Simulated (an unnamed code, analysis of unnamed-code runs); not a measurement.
# Where Sn_Li puts its levels in the gap of LiF (Fm-3m)

Aim: at which Fermi levels does Sn_Li in LiF (Fm-3m) change its charge? The model is a cell of 64 host atoms with 1 Li taken out and 1 Sn put in.

Method: place-levels on r2SCAN runs: charge-transition levels and formation energies with image-charge correction and potential alignment at the atomic sites, in the unnamed code.

**1. The structure**

The cell holds 64 atoms: 31 Li, 32 F and 1 Sn. Cell: a = 7.979 Å, b = 7.979 Å, c = 7.979 Å, α = 90.0°, β = 90.0°, γ = 90.0°. It derives from LiF (space group Fm-3m). Nearest the centre at fractional (0.500, 0.500, 0.500): Sn57 at 0.00 Å, F31 at 1.99 Å, F61 at 1.99 Å, F53 at 1.99 Å, F63 at 1.99 Å, F62 at 1.99 Å, F46 at 1.99 Å, Li12 at 2.82 Å.

Coordinates:

```xyz
64
Lattice="7.9793 0.0000 0.0000 0.0000 7.9793 0.0000 0.0000 0.0000 7.9793" Properties=species:S:1:pos:R:3 pbc="T T T"
Li    0.0000    0.0000    0.0000
Li    0.0000    1.9948    1.9948
Li    1.9948    0.0000    1.9948
Li    1.9948    1.9948    0.0000
F     0.0000    0.0000    1.9948
F     0.0000    1.9948    0.0000
F     1.9948    0.0000    0.0000
F     1.9948    1.9948    1.9948
Li    0.0000    0.0000    3.9896
Li    0.0000    1.9948    5.9845
Li    1.9948    0.0000    5.9845
Li    1.9948    1.9948    3.9896
F     0.0000    0.0000    5.9845
F     0.0000    1.9948    3.9896
F     1.9948    0.0000    3.9896
F     1.9948    1.9948    5.9845
Li    0.0000    3.9896    0.0000
Li    0.0000    5.9845    1.9948
Li    1.9948    3.9896    1.9948
Li    1.9948    5.9845    0.0000
F     0.0000    3.9896    1.9948
F     0.0000    5.9845    0.0000
F     1.9948    3.9896    0.0000
F     1.9948    5.9845    1.9948
Li    0.0000    3.9896    3.9896
Li    0.0000    5.9845    5.9845
Li    1.9948    3.9896    5.9845
Li    1.9948    5.9845    3.9896
F     0.0000    3.9896    5.9845
F     0.0000    5.9845    3.9896
F     1.9948    3.9896    3.9896
F     1.9948    5.9845    5.9845
Li    3.9896    0.0000    0.0000
Li    3.9896    1.9948    1.9948
Li    5.9845    0.0000    1.9948
Li    5.9845    1.9948    0.0000
F     3.9896    0.0000    1.9948
F     3.9896    1.9948    0.0000
F     5.9845    0.0000    0.0000
F     5.9845    1.9948    1.9948
Li    3.9896    0.0000    3.9896
Li    3.9896    1.9948    5.9845
Li    5.9845    0.0000    5.9845
Li    5.9845    1.9948    3.9896
F     3.9896    0.0000    5.9845
F     3.9896    1.9948    3.9896
F     5.9845    0.0000    3.9896
F     5.9845    1.9948    5.9845
Li    3.9896    3.9896    0.0000
Li    3.9896    5.9845    1.9948
Li    5.9845    3.9896    1.9948
Li    5.9845    5.9845    0.0000
F     3.9896    3.9896    1.9948
F     3.9896    5.9845    0.0000
F     5.9845    3.9896    0.0000
F     5.9845    5.9845    1.9948
Sn    3.9896    3.9896    3.9896
Li    3.9896    5.9845    5.9845
Li    5.9845    3.9896    5.9845
Li    5.9845    5.9845    3.9896
F     3.9896    3.9896    5.9845
F     3.9896    5.9845    3.9896
F     5.9845    3.9896    3.9896
F     5.9845    5.9845    5.9845
```

Known beforehand: the electronic dielectric constant, 2.09, and the static one, 9.00, computed on the host (DFPT, PBEsol, on the r2SCAN cell), and a cell off the functional's own equilibrium shifts the ionic part.

The cell's shortest repeat is 8.0 Å.

**2. What was run first**

Levels follow from differences of total energies between charge states, each relaxed by itself.

Each atom starts 0.05 Å or so off its site in a random direction: a symmetric start keeps its symmetry, and would miss off-centre moves and Jahn–Teller distortions. Forces are taken at the zone centre alone. The cell holds 1 electron fewer than the neutral one, with a uniform background that keeps it neutral on the whole.

The sampling was tested on the host first: at the k-points planned (1x1x1 Gamma-centred) its energy lies 0.003 eV an atom from the dense-mesh value, under the bound of 0.02 eV set for this test; that bounds the host's error, not the defect's.

One of the inputs; charge, spin and start change from state to state.

The input, qp1.relax_smeared/input.yaml:

```yaml
crystal:
  lattice:
    - [3.98963446, 0.0, 0.0]
    - [0.0, 3.98963446, 0.0]
    - [0.0, 0.0, 3.98963446]
  atoms:
    - { symbol: Li, position: [0.0, 0.0, 0.0] }
    - { symbol: Li, position: [0.0, 0.5, 0.5] }
    - { symbol: Li, position: [0.5, 0.0, 0.5] }
    - { symbol: Li, position: [0.5, 0.5, 0.0] }
    - { symbol: F, position: [0.0, 0.0, 0.5] }
    - { symbol: F, position: [0.0, 0.5, 0.0] }
    - { symbol: F, position: [0.5, 0.0, 0.0] }
    - { symbol: F, position: [0.5, 0.5, 0.5] }
  supercell: [2, 2, 2]
  defects: [{ substitution: { at: 56, symbol: Sn } }]
total_charge: 1
basis:
  ecutwfc: 500
  xc_grid: 2
hamiltonian:
  xc: r2scan
kpoints:
  mp_grid: { grid: [1, 1, 1] }
scf:
  occupations: { method: fermi_dirac, width: 0.01 }
  max_iter: 60
output:
  forces: true
  charged_corrections: { epsilon: 2.09, static_epsilon: 9.0 }
relax:
  f_tol: 0.01
  max_steps: 80
  random_displacement: { amplitude: 0.05, seed: 4718 }
checkpoint:
  write: "../qp1.relax_smeared.run"
  compress: false
  write_wavefunctions: true
  write_every: 100000
```

The run is started by

```
dft run input.yaml --threads 4 --pin off --max-ram 14131MiB --backend cpu --events-out ev --progress --plain --runs-dir out
```

The run of this state that the levels use, under r2SCAN:

The input, qp1.point/input.yaml:

```yaml
crystal:
  checkpoint: "../qp1.relax_smeared.run"
  host: checkpoint
total_charge: 1
basis:
  ecutwfc: 500
  xc_grid: 2
hamiltonian:
  xc: r2scan
kpoints:
  mp_grid: { grid: [1, 1, 1] }
scf:
  occupations: { method: fermi_dirac, width: 0.01 }
  max_iter: 60
output:
  forces: true
  eigenvalues: true
  charged_corrections:
    epsilon: 2.09
    static_epsilon: 9.0
    defect_position: [0.5, 0.5, 0.5]
  eigenstates: { localisation: true }
  populations: true
  band_densities: [{ bands: [v1, v1] }, { bands: [c1, c1] }]
  write_density: true
  write_potential: true
  volumetric_format: npy
checkpoint:
  read: "../qp1.relax_smeared.run"
  write: "../qp1.point.run"
  compress: false
  write_wavefunctions: false
  write_every: 100000
```

Relaxations under r2SCAN at the zone centre alone; times on 4 threads of Arm Neoverse V2, shared host:

| charge | moment (μB) | occupations | outcome | steps | largest displacement against the far atoms (Å) | time |
| --- | --- | --- | --- | --- | --- | --- |
| +1 | 0 | fermi-dirac | converged | 8 | 0.39 | 44 s |
| +2 | 1 | fermi-dirac | converged | 5 | 0.20 | 69 s |

Single points under r2SCAN at the zone centre alone; times on 4 threads of Arm Neoverse V2, shared host:

```csv
charge,moment (μB),occupations,outcome,time
+1,0,fermi-dirac,converged,4 s
+2,1,fermi-dirac,converged,20 s
```

Distances (Å) from Sn57 to the nearest atoms after relaxation with r2SCAN:

```csv
charge,moment (μB),1.,2.,3.,4.,5.,6.
+1,0,F 2.21,F 2.21,F 2.21,F 2.24,F 2.24,F 2.24
+2,1,F 2.10,F 2.10,F 2.10,F 2.10,F 2.10,F 2.10
```

**3. Levels against the band edges, r2SCAN**

A charged cell interacts with its images and the background, and its potential has another zero than the host's. place-levels removes the first by a point-charge model, screened by the static dielectric constant since the ions have relaxed around the charge, and the second by comparing potentials at atoms far from the defect.

The host is a run of the defect-free crystal in the same cutoffs, grids and k-points, so that basis and sampling errors cancel in part in the differences. The host is run in a cell of 8 atoms on a matching mesh. Its band edges are searched through the zone by a band path, so the gap is smaller than, or equal to, that on the mesh. Chemical potentials are energies per atom of Li (bcc) and Sn (alpha-Sn (diamond)), run with the same functional and cutoff.

The input, levels.point.yaml:

```yaml
host:
  run: host.point.run
states: [qp1.point.run, qp2_M1.point.run]
geometry_from:
  qp1.point.run: qp1.relax_smeared.run
  qp2_M1.point.run: qp2_M1.relax_smeared.run
chemical_potentials:
  Li:
    energy: -205.1324
    dataset: "<sha256 of the dataset>"
  Sn:
    energy: -6038.638927
    dataset: "<sha256 of the dataset>"
epsilon: 2.09
static_epsilon: 9.0
vertical:
  - { from: qp1.point.run, to: qp1.point_neutral.run }
  - { from: qp2_M1.point.run, to: qp2_M1.point_neutral.run }
```

The run is started by

```
dft place-levels levels.point.yaml -- --threads 4 --pin off --max-ram 14131MiB
```

Numbers of over 12 decimals in the logs are rounded to 6 here.

Output:

```text
[... repeated set-up lines and file paths are left out, and long positions are rounded to six places ...]
(+2/+1) 3.394 eV above the valence edge, 6.932 eV under the conduction edge
formation energy of charge +2: -1.177 eV with the Fermi level at the valence edge
formation energy of charge +1: +2.218 eV with the Fermi level at the valence edge
vertical +1 to 0: no energy, since no alignment is typed
  the change from vertical[0].from (qp1.point.run) to vertical[0].to (qp1.point_neutral.run): by its potential at epsilon 2.09 it stands at 0.480 0.523 0.523, with an rms radius of about 1.8 Å (1.1 1.0 1.0 Å across the planes of the cell's vectors); [...]
vertical +2 to 0: no energy, since no alignment is typed
  the change from vertical[1].from (qp2_M1.point.run) to vertical[1].to (qp2_M1.point_neutral.run): by its potential at epsilon 2.09 it stands at 0.504 0.496 0.504, with an rms radius of about 2.8 Å (1.6 1.6 1.6 Å across the planes of the cell's vectors); [...]
  edges by r2scan, gap 10.327 eV; the host is sampled to repeats of 7.98 Å
  the defect's cells are sampled to repeats of 7.98 Å, like sampling
  charge +2: -38422.3159 eV with its correction of +2.417 eV, at epsilon 9, aligned at sites: +0.6394 eV, mean over 37 atomic sites at or beyond 3.99 Å from the defect at [0.5000, 0.5000, 0.5000], with +0.000000 for the charge's moments and without +0.000000; [...]
  charge +1: -38418.3135 eV with its correction of +0.933 eV, at epsilon 9, aligned at sites: +0.6490 eV, mean over 37 atomic sites at or beyond 3.99 Å from the defect at [0.5000, 0.5000, 0.5000], with -0.000000 for the charge's moments and without +0.000000; [...]
  of states[1] (qp2_M1.point.run): it parts from the run at its places by a charge that spreads by about 1.6 Å along one vector (1.4 Å or more is wide), by its potential at epsilon 2.09, taken for that of held ions (one typed too small widens it), where the [...]
  of states[0] (qp1.point.run): its only k-point is the zone centre, where a defect's energies can be off by tenths of an eV or more: see "From the zone centre to a mesh" in the quickstart; [...]
  of vertical[0].from (qp1.point.run): its only k-point is the zone centre, where a defect's energies can be off by tenths of an eV or more: see "From the zone centre to a mesh" in the quickstart
  of vertical[0].to (qp1.point_neutral.run): its only k-point is the zone centre, where a defect's energies can be off by tenths of an eV or more: see "From the zone centre to a mesh" in the quickstart; stability_check_not_made
  of vertical[1].from (qp2_M1.point.run): its only k-point is the zone centre, where a defect's energies can be off by tenths of an eV or more: see "From the zone centre to a mesh" in the quickstart; stability_check_not_made; [...]
  vertical[1].to (qp2_M1.point_neutral.run): levels filled in part (TS 0.010 eV): its energy is of no whole electron's
  of vertical[1].to (qp2_M1.point_neutral.run): its only k-point is the zone centre, where a defect's energies can be off by tenths of an eV or more: see "From the zone centre to a mesh" in the quickstart; [...]
```

Elapsed: 0.26 s, on 4 threads of Arm Neoverse V2, shared host.

Levels between the charges placed, in eV above the valence top:

```csv
,gap (eV),(+2/+1)
r2SCAN,10.33,3.39
```

Corrections by state:

```csv
charge,moment (μB),image terms and alignment (eV),band filling (eV),ε used,"over the lowest of its charge, as the program ranks them, band filling apart (eV)"
+2,1.0,2.417,-,9.00,0.000
+1,0.0,0.933,-,9.00,0.000
```

The charged structures listed were also run neutral, and place-levels reads from each pair, by the potential or the spins, how wide the charge is by which they differ; that can be the carrier of either run.

```
charge  rms radius (Å)  spread where it is widest against the cell (Å)  wide from (Å)  reading
    +2             2.8                                            1.62           1.38     wide
    +1             1.8                                            1.06           1.38   narrow
```

The neutral runs of these pairs need not share the spin of the lowest neutral state, and very wide values only mean spread over the cell.

From the program's caveats on the states, each cut to its opening words:

- charge +2 (1 μB): it parts from the run at its places by a charge that spreads by about 1.6 Å along one vector (1.4 Å or more is wide), by its potential at epsilon 2.09, taken [...]
- charge +2 (1 μB), +1: its only k-point is the zone centre, where a defect's energies can be off by tenths of an eV or more
- charge +2 (1 μB): flagged: stability check not made
- charge +1: its alignment with the host at atomic sites is doubtful: the mean over the far sites moves by -0.0576 eV from their farther parts to their nearer, more than [...]
- charge +1: the far atoms show a dipole or second moment of the defect's charge, for which the correction takes or leaves out 0.063 eV: further moments aren't read, and [...]

The host's formation energy from the elements is -3.172 eV per atom; it sets how far the chemical potentials can move.

Limit set by the element alone; other compounds of these elements are not counted. Chemical potentials from the elements' reference states: F 0.00 eV, Li -6.34 eV, Sn 0.00 eV. Formation energy by charge state (F-rich; gap 10.33 eV):

```
charge  at valence top (eV)  at conduction bottom (eV)  correction included (eV)
    +2                -7.52                      13.13                      2.42
    +1                -4.13                       6.20                      0.93
```

Fermi level (eV), lowest formation energy (eV) and a bar from the least value:
```
     0.00      -7.52 
     0.94      -5.64 ####
     1.88      -3.77 ########
     2.81      -1.89 ############
     3.75      -0.37 ################
     4.69       0.56 ##################
     5.64       1.51 ####################
     6.57       2.45 ######################
     7.51       3.39 ########################
     8.45       4.32 ##########################
     9.39       5.26 ############################
    10.33       6.20 ##############################
```

Limit set by the element alone; other compounds of these elements are not counted. Chemical potentials from the elements' reference states: Li 0.00 eV, F -6.34 eV, Sn 0.00 eV. Formation energy by charge state (Li-rich; gap 10.33 eV):

```
charge  at valence top (eV)  at conduction bottom (eV)  correction included (eV)
    +2                -1.18                      19.48                      2.42
    +1                 2.22                      12.54                      0.93
```

Fermi level (eV), lowest formation energy (eV) and a bar from the least value:
```
     0.00      -1.18 
     0.94       0.70 ####
     1.88       2.58 ########
     2.81       4.45 ############
     3.75       5.97 ################
     4.69       6.91 ##################
     5.64       7.85 ####################
     6.57       8.79 ######################
     7.51       9.73 ########################
     8.45      10.67 ##########################
     9.39      11.61 ############################
    10.33      12.54 ##############################
```

**4. A changed set-up**

In this try the input is made faulty on purpose, to show what that does.

Another version of the file is tried.

levels.try0.yaml is levels.point.yaml with these lines changed:

```diff
+defect_position:
+  qp1.point.run: [0.75, 0.75, 0.75]
+  qp2_M1.point.run: [0.0, 0.0, 0.0]
```

The run is started by

```
dft place-levels levels.try0.yaml -- --threads 4 --pin off --max-ram 14131MiB
```

Output:

```text
Error: states: the alignment at the far atoms does not stand for every charged run (states[0] (qp1.point.run): no potential alignment: what the cell's atoms and the host's sites leave over but for strayed atoms and the sites that these left (strays included: [...]
```

Elapsed: 0.24 s, on 4 threads of Arm Neoverse V2, shared host.

The change: the charge placed away from the defect.

The command refused this file.

**5. Summary of results**

| Quantity | Value |
| --- | --- |
| gap of the host | 10.33 eV (r2SCAN) |
| level (plus 2/plus 1) | 3.39 eV above the valence top |
| lowest of the charges placed, just above the valence top (0.02 eV) | +2 |
| lowest of the charges placed, just below the conduction bottom (0.02 eV) | +1 |
| lowest formation energy at mid-gap of the charges run, F-rich | 1.04 eV |
| lowest formation energy at mid-gap of the charges run, Li-rich | 7.38 eV |

In words: Of the charges placed (+1 and +2), the lowest changes at 3.39 eV (+2/+1) above the valence top, in a gap of 10.33 eV. Charges above +2 and below +1 were not placed, so these runs say nothing of levels that involve them. States placed: +2 at 1 μB; +1 at 0 μB. Other spin states or structures, where not listed, weren't placed. Corrections reach 2.4 eV, so the cell is small for these charges and their levels are rough. Sn is taken at its element; compounds, which aren't counted here, bound the chemical potentials and would shift these formation energies. The program doubts the alignment of potentials for at least one state, a sign that the cell is small. Limits: sampling at the zone centre alone can move energies of charged and open-shell states by tenths of an eV or more in cells of this size; the images are only 8.0 Å apart; r2SCAN makes the gap too small and tends to spread out bound carriers; where a gas molecule sets a chemical potential or the host's formation energy, its binding is uncorrected; spin–orbit coupling, which can matter with heavy atoms, is left out.

[Logs are printed without paths, hosts, clocks, repeated set-up lines and the standing remarks that a program may print on its own settings, such as how far it seeks lower states.]

[Hosts, paths, dates, database ids (printed as entryN), source tags and the programs' standing remarks are cut or masked in the printed files.]

[Where a table of states has a column of steps, it counts the stored structures, which are thinned; the runs took as many ionic steps or more.]

[A defect's name tells the site on which it was built; relaxed atoms can leave that site.]

[For some hosts the program warned that the k-mesh of the response run may be too coarse for force constants and the static dielectric constant; such warnings are not shown here.]
